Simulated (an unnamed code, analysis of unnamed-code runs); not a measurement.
# MgF2 (P4_2/mnm), nudged elastic band: F_i by the interstitialcy path (q = −1)

Aim: the barrier of one jump in MgF2 (P4_2/mnm) at charge −1: F_i by the interstitialcy path. The model is a cell of 72 host atoms with 1 F put in; F is the atom that moves.

Program: the unnamed code. Level of theory: plane-wave PAW DFT, PBEsol; nudged elastic band between two relaxed defect structures at fixed charge in a uniform background; PAW set soft_1. Results are calculated unless marked as measured.

## Step 1: Set-up

The cell holds 73 atoms: 24 Mg and 49 F. Cell: a = 9.279 Å, b = 9.279 Å, c = 9.191 Å, α = 90.0°, β = 90.0°, γ = 90.0°. It derives from MgF2 (space group P4_2/mnm). Nearest the centre at fractional (0.924, 0.299, 0.292): F73 at 0.92 Å, F45 at 0.92 Å, Mg26 at 2.03 Å, Mg37 at 2.04 Å, F6 at 2.20 Å, F40 at 2.20 Å, F11 at 2.54 Å, Mg43 at 2.55 Å. The cell carries charge −1.

The cell's shortest repeat is 9.2 Å.

## Step 2: Relaxation of the start point, charge −1

A barrier is counted from a minimum, so both ends are relaxed first. Small random displacements break the symmetry of the ideal sites, so that the defect can distort if it gains by it. The charge of −1 is set by the electron count, and a uniform background keeps the cell neutral.

qm1.start/input.yaml

```yaml
crystal:
  lattice:
    - [9.27873723, 0.0, 0.0]
    - [0.0, 9.27873723, 0.0]
    - [0.0, 0.0, 9.19092355]
  atoms:
    - { symbol: Mg, position: [0.25, 0.25, 0.16666667] }
    - { symbol: Mg, position: [0.0, 0.0, 0.0] }
    - { symbol: F, position: [0.34826869, 0.34826869, 0.0] }
    - { symbol: F, position: [0.40173131, 0.09826869, 0.16666667] }
    - { symbol: F, position: [0.15173131, 0.15173131, 0.0] }
    - { symbol: F, position: [0.09826869, 0.40173131, 0.16666667] }
    - { symbol: Mg, position: [0.25, 0.25, 0.5] }
    - { symbol: Mg, position: [0.0, 0.0, 0.33333333] }
    - { symbol: F, position: [0.34826869, 0.34826869, 0.33333333] }
    - { symbol: F, position: [0.40173131, 0.09826869, 0.5] }
    - { symbol: F, position: [0.15173131, 0.15173131, 0.33333333] }
    - { symbol: F, position: [0.09826869, 0.40173131, 0.5] }
    - { symbol: Mg, position: [0.25, 0.25, 0.83333333] }
    - { symbol: Mg, position: [0.0, 0.0, 0.66666667] }
    - { symbol: F, position: [0.34826869, 0.34826869, 0.66666667] }
    - { symbol: F, position: [0.40173131, 0.09826869, 0.83333333] }
    - { symbol: F, position: [0.15173131, 0.15173131, 0.66666667] }
    - { symbol: F, position: [0.09826869, 0.40173131, 0.83333333] }
    - { symbol: Mg, position: [0.25, 0.75, 0.16666667] }
    - { symbol: Mg, position: [0.0, 0.5, 0.0] }
    - { symbol: F, position: [0.34826869, 0.84826869, 0.0] }
    - { symbol: F, position: [0.40173131, 0.59826869, 0.16666667] }
    - { symbol: F, position: [0.15173131, 0.65173131, 0.0] }
    - { symbol: F, position: [0.09826869, 0.90173131, 0.16666667] }
    - { symbol: Mg, position: [0.25, 0.75, 0.5] }
    - { symbol: Mg, position: [0.0, 0.5, 0.33333333] }
    - { symbol: F, position: [0.34826869, 0.84826869, 0.33333333] }
    - { symbol: F, position: [0.40173131, 0.59826869, 0.5] }
    - { symbol: F, position: [0.15173131, 0.65173131, 0.33333333] }
    - { symbol: F, position: [0.09826869, 0.90173131, 0.5] }
    - { symbol: Mg, position: [0.25, 0.75, 0.83333333] }
    - { symbol: Mg, position: [0.0, 0.5, 0.66666667] }
    - { symbol: F, position: [0.34826869, 0.84826869, 0.66666667] }
    - { symbol: F, position: [0.40173131, 0.59826869, 0.83333333] }
    - { symbol: F, position: [0.15173131, 0.65173131, 0.66666667] }
    - { symbol: F, position: [0.09826869, 0.90173131, 0.83333333] }
    - { symbol: Mg, position: [0.75, 0.25, 0.16666667] }
    - { symbol: Mg, position: [0.5, 0.0, 0.0] }
    - { symbol: F, position: [0.84826869, 0.34826869, 0.0] }
    - { symbol: F, position: [0.90173131, 0.09826869, 0.16666667] }
    - { symbol: F, position: [0.65173131, 0.15173131, 0.0] }
    - { symbol: F, position: [0.59826869, 0.40173131, 0.16666667] }
    - { symbol: Mg, position: [0.75, 0.25, 0.5] }
    - { symbol: Mg, position: [0.5, 0.0, 0.33333333] }
    - { symbol: F, position: [0.84826869, 0.34826869, 0.33333333] }
    - { symbol: F, position: [0.90173131, 0.09826869, 0.5] }
    - { symbol: F, position: [0.65173131, 0.15173131, 0.33333333] }
    - { symbol: F, position: [0.59826869, 0.40173131, 0.5] }
    - { symbol: Mg, position: [0.75, 0.25, 0.83333333] }
    - { symbol: Mg, position: [0.5, 0.0, 0.66666667] }
    - { symbol: F, position: [0.84826869, 0.34826869, 0.66666667] }
    - { symbol: F, position: [0.90173131, 0.09826869, 0.83333333] }
    - { symbol: F, position: [0.65173131, 0.15173131, 0.66666667] }
    - { symbol: F, position: [0.59826869, 0.40173131, 0.83333333] }
    - { symbol: Mg, position: [0.75, 0.75, 0.16666667] }
    - { symbol: Mg, position: [0.5, 0.5, 0.0] }
    - { symbol: F, position: [0.84826869, 0.84826869, 0.0] }
    - { symbol: F, position: [0.90173131, 0.59826869, 0.16666667] }
    - { symbol: F, position: [0.65173131, 0.65173131, 0.0] }
    - { symbol: F, position: [0.59826869, 0.90173131, 0.16666667] }
    - { symbol: Mg, position: [0.75, 0.75, 0.5] }
    - { symbol: Mg, position: [0.5, 0.5, 0.33333333] }
    - { symbol: F, position: [0.84826869, 0.84826869, 0.33333333] }
    - { symbol: F, position: [0.90173131, 0.59826869, 0.5] }
    - { symbol: F, position: [0.65173131, 0.65173131, 0.33333333] }
    - { symbol: F, position: [0.59826869, 0.90173131, 0.5] }
    - { symbol: Mg, position: [0.75, 0.75, 0.83333333] }
    - { symbol: Mg, position: [0.5, 0.5, 0.66666667] }
    - { symbol: F, position: [0.84826869, 0.84826869, 0.66666667] }
    - { symbol: F, position: [0.90173131, 0.59826869, 0.83333333] }
    - { symbol: F, position: [0.65173131, 0.65173131, 0.66666667] }
    - { symbol: F, position: [0.59826869, 0.90173131, 0.83333333] }
    - { symbol: F, position: [0.0, 0.25, 0.25] }
total_charge: -1
basis:
  ecutwfc: 420
  xc_grid: 2
hamiltonian:
  xc: pbesol
  pseudopotentials: { kind: paw, paw: { folder: soft_1 }, xc_functional: pbe }
kpoints:
  mp_grid: { grid: [1, 1, 1], shift: [0.25, 0.25, 0.25] }
scf:
  occupations: { method: fixed }
  max_iter: 120
output:
  forces: true
relax:
  f_tol: 0.02
  max_steps: 70
  random_displacement: { amplitude: 0.03, seed: 5921 }
```

Run with:

```sh
$ dft run input.yaml --threads 4 --pin off --max-ram 8478MiB --backend cpu --events-out ev --progress --plain --runs-dir out
```

Numbers of over 12 decimals in the logs are rounded to 6 here.

The log of the run:

```text
[... repeated set-up lines and file paths are left out, and long positions are rounded to six places ...]
The last accepted step is kept in <dir> (removed where the run ends without a failure and the disk answers)
Engine: dft, aarch64-unknown-linux-gnu
Pseudopotentials: kind: paw
Pseudopotential: Mg, paw, valence charge 10, recommended cutoff 420 eV (normal), soft_1/Mg.paw
Pseudopotential: F, paw, valence charge 7, recommended cutoff 420 eV (normal), soft_1/F.paw
Functional definition: PBEsol
  exchange = pbesol_x
  correlation = pbesol_c
Crystal: 73 atoms, lattice volume = 791.292 Å³
Basis set: ecut = 420 eV, 15483 PW (Γ), exchange–correlation on 128×128×128 points (8 copies of the dense FFT grid, shifted against one another)
Bands: 365, of which v1, the nominal top of the filled ones, is band 292 counted from 1 (291 counted from 0)
Symmetry: 1 space group operations
k-points: 1
Non-local potential: Mg, projectors of the file, l = 0: 3, l = 1: 2, l = 2: 1
Non-local potential: F, projectors of the file, l = 0: 2, l = 1: 2, l = 2: 1
PAW form: soft (Blöchl's): semilocal exchange-correlation on the pseudo side does not see the compensation charge
PAW frozen core: Mg, regenerated for the run's functional, and the local potential with it (the file was generated under x = pbe(κ = 0.804, μ = 0.219515), c = pbe(β = 0.066725))
PAW frozen core: F, regenerated for the run's functional, and the local potential with it (the file was generated under x = pbe(κ = 0.804, μ = 0.219515), c = pbe(β = 0.066725))
PAW one-centre angular grid: Mg, 110 points (default); XC on 64 Gauss nodes
PAW one-centre angular grid: F, 110 points (default); XC on 64 Gauss nodes
Initial density: superposition of atomic densities (chi_scale 0.1, normalization cell, long waves kept (reshape's long-wave potential 0.36 eV rms))
Initial wavefunctions: pseudopotential atomic-orbital guess
Functional: x = pbesol(κ = 0.804, μ = 0.123457), c = pbesol(β = 0.046)
SCF iter   1: F=—  HF=-85241.205963 eV  |F-HF|=—  |Δ(HF+E_count)|=         —  Δρ=1.16e-1  dr2=7.03e1  ethr=3.10e-3  ⟨swp⟩=5.0  Hψ=1084  notcnv=0  defer=69
preconditioner: auto → Resta (q_TF=auto, 2.594 Å⁻¹)  ε∞=3.7  [insulator: Δε(μ)=0.575 eV  Ē_g=13.802 eV  n_scr=250 (ndim 8)  ℏωp=22.7 eV  f_vac=0.004  ε∞_Penn≈3.7]
SCF iter   2: F=—  HF=-85220.639531 eV  |F-HF|=—  |Δ(HF+E_count)|=    2.06e1  Δρ=4.78e-2  dr2=1.56e1  ethr=3.10e-3  ⟨swp⟩=3.0  Hψ=665  notcnv=0  defer=69
SCF iter   3: F=—  HF=-85217.730350 eV  |F-HF|=—  |Δ(HF+E_count)|=    2.91e0  Δρ=1.92e-2  dr2=3.26e0  ethr=2.68e-3  ⟨swp⟩=2.0  Hψ=568  notcnv=0  defer=69
SCF iter   4: F=—  HF=-85216.935575 eV  |F-HF|=—  |Δ(HF+E_count)|=   7.95e-1  Δρ=6.73e-3  dr2=3.45e-1  ethr=5.59e-4  ⟨swp⟩=2.0  Hψ=542  notcnv=0  defer=69
SCF iter   5: F=—  HF=-85216.908023 eV  |F-HF|=—  |Δ(HF+E_count)|=   2.76e-2  Δρ=4.21e-3  dr2=9.59e-2  ethr=5.91e-5  ⟨swp⟩=3.0  Hψ=548  notcnv=0  defer=70
SCF iter   6: F=—  HF=-85216.902851 eV  |F-HF|=—  |Δ(HF+E_count)|=   5.17e-3  Δρ=1.21e-3  dr2=9.79e-3  ethr=1.64e-5  ⟨swp⟩=3.0  Hψ=545  notcnv=0  defer=71
SCF iter   7: F=—  HF=-85216.911214 eV  |F-HF|=—  |Δ(HF+E_count)|=   8.36e-3  Δρ=3.43e-4  dr2=7.01e-4  ethr=1.68e-6  ⟨swp⟩=2.0  Hψ=450  notcnv=0  defer=71
SCF iter   8: F=—  HF=-85216.911496 eV  |F-HF|=—  |Δ(HF+E_count)|=   2.82e-4  Δρ=1.57e-4  dr2=1.21e-4  ethr=1.20e-7  ⟨swp⟩=2.0  Hψ=513  notcnv=0  defer=71
SCF iter   9: F=-85216.911568 eV  HF=-85216.911562 eV  |F-HF|=6.67e-6  |Δ(HF+E_count)|=   6.56e-5  Δρ=2.80e-5  dr2=5.89e-6  ethr=1.71e-9  ⟨swp⟩=3.0  Hψ=1326  notcnv=0
SCF 1 converged in 9 iterations: F = -85216.911568 eV  dr2 = 5.89e-6
  greatest PAW one-centre occupation: 1.000 electrons in one spin orbital (limit 2), on the Mg atom at site 13 (counted from 0), in its partial waves of l = 0
relax step   1: F+E_penalty+E_count = -85216.91156847 eV  Δ(F+E_penalty+E_count) = +0.000e0 eV  max|allowed force component| = 5.468e0 eV/Å  Δτ_max = 0.0000 Å  (9 SCF iters, dr2 threshold 1.00e-5 eV, accepted)
[... the SCF cycles and remarks between the steps are left out from here to the last step ...]
relax step   2: F+E_penalty+E_count = -85220.84635913 eV  Δ(F+E_penalty+E_count) = -3.935e0 eV  max|allowed force component| = 2.467e0 eV/Å  Δτ_max = 0.1972 Å  (5 SCF iters, dr2 threshold 1.00e-4 eV, accepted)
relax step   3: F+E_penalty+E_count = -85223.07266405 eV  Δ(F+E_penalty+E_count) = -2.226e0 eV  max|allowed force component| = 6.771e-1 eV/Å  Δτ_max = 0.2000 Å  (6 SCF iters, dr2 threshold 1.00e-4 eV, accepted)
relax step   4: F+E_penalty+E_count = -85223.36189433 eV  Δ(F+E_penalty+E_count) = -2.892e-1 eV  max|allowed force component| = 2.908e-2 eV/Å  Δτ_max = 0.1325 Å  (6 SCF iters, dr2 threshold 3.45e-5 eV, accepted)
relax step   5: F+E_penalty+E_count = -85223.36189717 eV  Δ(F+E_penalty+E_count) = -2.840e-6 eV  max|allowed force component| = 2.933e-2 eV/Å  Δτ_max = 0.0000 Å  (4 SCF iters, accepted)
SCF iter   1: F=—  HF=-85223.360596 eV  |F-HF|=—  |Δ(HF+E_count)|=         —  Δρ=6.59e-4  dr2=1.43e-3  ethr=1.93e-6  ⟨swp⟩=3.0  Hψ=669  notcnv=0  defer=71
SCF iter   2: F=—  HF=-85223.360392 eV  |F-HF|=—  |Δ(HF+E_count)|=   2.04e-4  Δρ=3.39e-4  dr2=3.97e-4  ethr=2.45e-7  ⟨swp⟩=2.0  Hψ=656  notcnv=0  defer=70
SCF iter   3: F=—  HF=-85223.360347 eV  |F-HF|=—  |Δ(HF+E_count)|=   4.55e-5  Δρ=3.74e-5  dr2=6.12e-6  ethr=6.80e-8  ⟨swp⟩=2.0  Hψ=581  notcnv=0  defer=69
SCF iter   4: F=—  HF=-85223.362516 eV  |F-HF|=—  |Δ(HF+E_count)|=   2.17e-3  Δρ=2.20e-5  dr2=2.02e-6  ethr=1.05e-9  ⟨swp⟩=3.0  Hψ=567  notcnv=0  defer=69
SCF iter   5: F=—  HF=-85223.362516 eV  |F-HF|=—  |Δ(HF+E_count)|=   2.12e-7  Δρ=7.26e-6  dr2=2.34e-7  ethr=3.47e-10  ⟨swp⟩=2.0  Hψ=447  notcnv=0  defer=69
SCF iter   6: F=-85223.362516 eV  HF=-85223.362516 eV  |F-HF|=2.31e-8  |Δ(HF+E_count)|=   7.74e-9  Δρ=2.85e-6  dr2=3.85e-8  ethr=1.71e-11  ⟨swp⟩=4.0  Hψ=954  notcnv=0
SCF 6 converged in 6 iterations: F = -85223.362516 eV  dr2 = 3.85e-8
relax step   6: F+E_penalty+E_count = -85223.36251578 eV  Δ(F+E_penalty+E_count) = -6.186e-4 eV  max|allowed force component| = 2.016e-3 eV/Å  Δτ_max = 0.0113 Å  (6 SCF iters, accepted)
SCF converged after 6 iterations
Free energy (F): -85223.362516 eV
Harris-Foulkes:  -85223.362516 eV  (|F-HF|=2.31e-8)
Internal energy: -85223.362516 eV  (E = F + TS)
E sigma→0 (E₀):  -85223.362516 eV
Fermi energy:    3.122812 eV
--- Per-component energies (eV) ---
  E_band       = -9854.335286
  E_kinetic    = 11458.713878
  E_local      = -66325.103012  (includes V_loc(G=0)·N_el)
  E_nonlocal   = 8977.919134
  E_hartree    = 23147.196304
  E_xc         = -4392.598580
  E_vxc        = -5673.944671  (∫ρ·V_xc dr)
  E_paw        = -16674.237985  (= ΣΔE_a)
  E_vpaw       = -4586.348732  (= ΣTr[D̂ρ^β])
  E_aug_tail   = 0.031303  (compensation charges beyond the density's cutoff)
  E_ewald      = -41418.775943
  E_core_change = 3.492386  (= ΣΔE_core)
  E_smearing   = -0.000000  (= −TS)
  E_closure    = 0.000000  (closes the sum)
  E_deformation_potential = -12.946176  (in the stress; not in F)
  Σ components = -85223.362516   (vs F -85223.362516, Δ=0.00e0)
--- Forces (eV/Å), atoms counted from 1 ---
  atom   1  Mg     0.00113249     0.00012046    -0.00045915
  atom   2  Mg    -0.00002703    -0.00028241    -0.00018819
  [... 3 atoms left out ...]
  atom   6  F     -0.00001541     0.00056442     0.00013717
  [... 4 atoms left out ...]
  atom  11  F      0.00051320     0.00082039    -0.00000794
  atom  12  F      0.00012798    -0.00024832     0.00018568
  [... 13 atoms left out ...]
  atom  26  Mg    -0.00017868     0.00201587     0.00059531
  [... 10 atoms left out ...]
  atom  37  Mg    -0.00067786     0.00003793    -0.00028690
  [... 2 atoms left out ...]
  atom  40  F     -0.00039799    -0.00113043    -0.00027451
  [... 2 atoms left out ...]
  atom  43  Mg    -0.00030554     0.00027491     0.00002554
  [... 1 atom left out ...]
  atom  45  F     -0.00021301    -0.00042514     0.00003903
  atom  46  F     -0.00012445     0.00015306     0.00044765
  [... 26 atoms left out ...]
  atom  73  F     -0.00040060    -0.00013176    -0.00105905
  max |Σ_I F_I| component: 2.67e-5 eV/Å
--- Relaxed structure (6 steps of the walk, 6 accepted, 0 SCFs on fresh bases) ---
  F+E_penalty+E_count = -85223.36251578 eV   max|allowed force component| = 2.016e-3 eV/Å
  atoms:
    - { symbol: Mg, position: [0.230897, 0.248931, 0.174659] }
    - { symbol: Mg, position: [-0.003568, -0.007517, -0.004818] }
    [... 3 atoms left out ...]
    - { symbol: F, position: [0.131106, 0.440211, 0.149679] }
    [... 4 atoms left out ...]
    - { symbol: F, position: [0.190795, 0.118419, 0.350756] }
    - { symbol: F, position: [0.099685, 0.395147, 0.499520] }
    [... 13 atoms left out ...]
    - { symbol: Mg, position: [0.000696, 0.481391, 0.325546] }
    [... 10 atoms left out ...]
    - { symbol: Mg, position: [0.769331, 0.251067, 0.174697] }
    [... 2 atoms left out ...]
    - { symbol: F, position: [0.867100, 0.058650, 0.148611] }
    [... 2 atoms left out ...]
    - { symbol: Mg, position: [0.742256, 0.253669, 0.504692] }
    [... 1 atom left out ...]
    - { symbol: F, position: [0.809080, 0.382486, 0.350866] }
    - { symbol: F, position: [0.899803, 0.105217, 0.499818] }
    [... 26 atoms left out ...]
    - { symbol: F, position: [-0.001191, 0.248818, 0.250092] }
```

Run time: 70 s. Hardware: 4 threads of Arm Neoverse V1, shared host; peak memory 1.5 GiB; 4.3 min of CPU time.

The steps of the relaxation:

```tsv
step	energy less that of the first step (eV)	largest force component (eV/Å)
1	0.0000	5.4681
2	-3.9348	2.4668
3	-6.1611	0.6771
4	-6.4503	0.0291
5	-6.4503	0.0293
6	-6.4509	0.0020
```

The atoms that moved most (Å, from the sites as typed, ahead of the random displacement, the mean shift of all atoms taken out):

```tsv
atom	dx	dy	dz	length
F40	-0.320	-0.369	-0.166	0.516
F45	-0.362	0.316	0.161	0.507
F11	0.364	-0.311	0.160	0.505
F6	0.306	0.355	-0.156	0.494
Mg8	-0.012	0.184	-0.076	0.199
Mg37	0.181	0.008	0.074	0.196
Mg1	-0.176	-0.012	0.074	0.191
Mg26	0.008	-0.175	-0.071	0.189
```

Neighbours of F73 at the end:

```tsv
atom	distance (Å)
Mg8	2.232
Mg37	2.239
Mg1	2.262
Mg26	2.267
F40	2.340
F11	2.344
F45	2.344
F6	2.348
```

Numbers from this step:

```yaml
free_energy: -85223.3625 eV
r_m_s_move_of_the_farther_half_of_the_atoms: 0.06576 Å
largest_move_from_the_ideal_geometry_of_this_structure_a_common_shift_of_the_far_atoms_taken_out: 0.5164 Å
```

The relaxation gained 6.451 eV and ended with a largest force component of 0.0020 eV/Å.

(Continued in part 2 of 5.)

[Logs are printed without paths, hosts, clocks, repeated set-up lines and the standing remarks that a program may print on its own settings, such as how far it seeks lower states.]

[Hosts, paths, dates, database ids (printed as entryN), source tags and the programs' standing remarks are cut or masked in the printed files.]
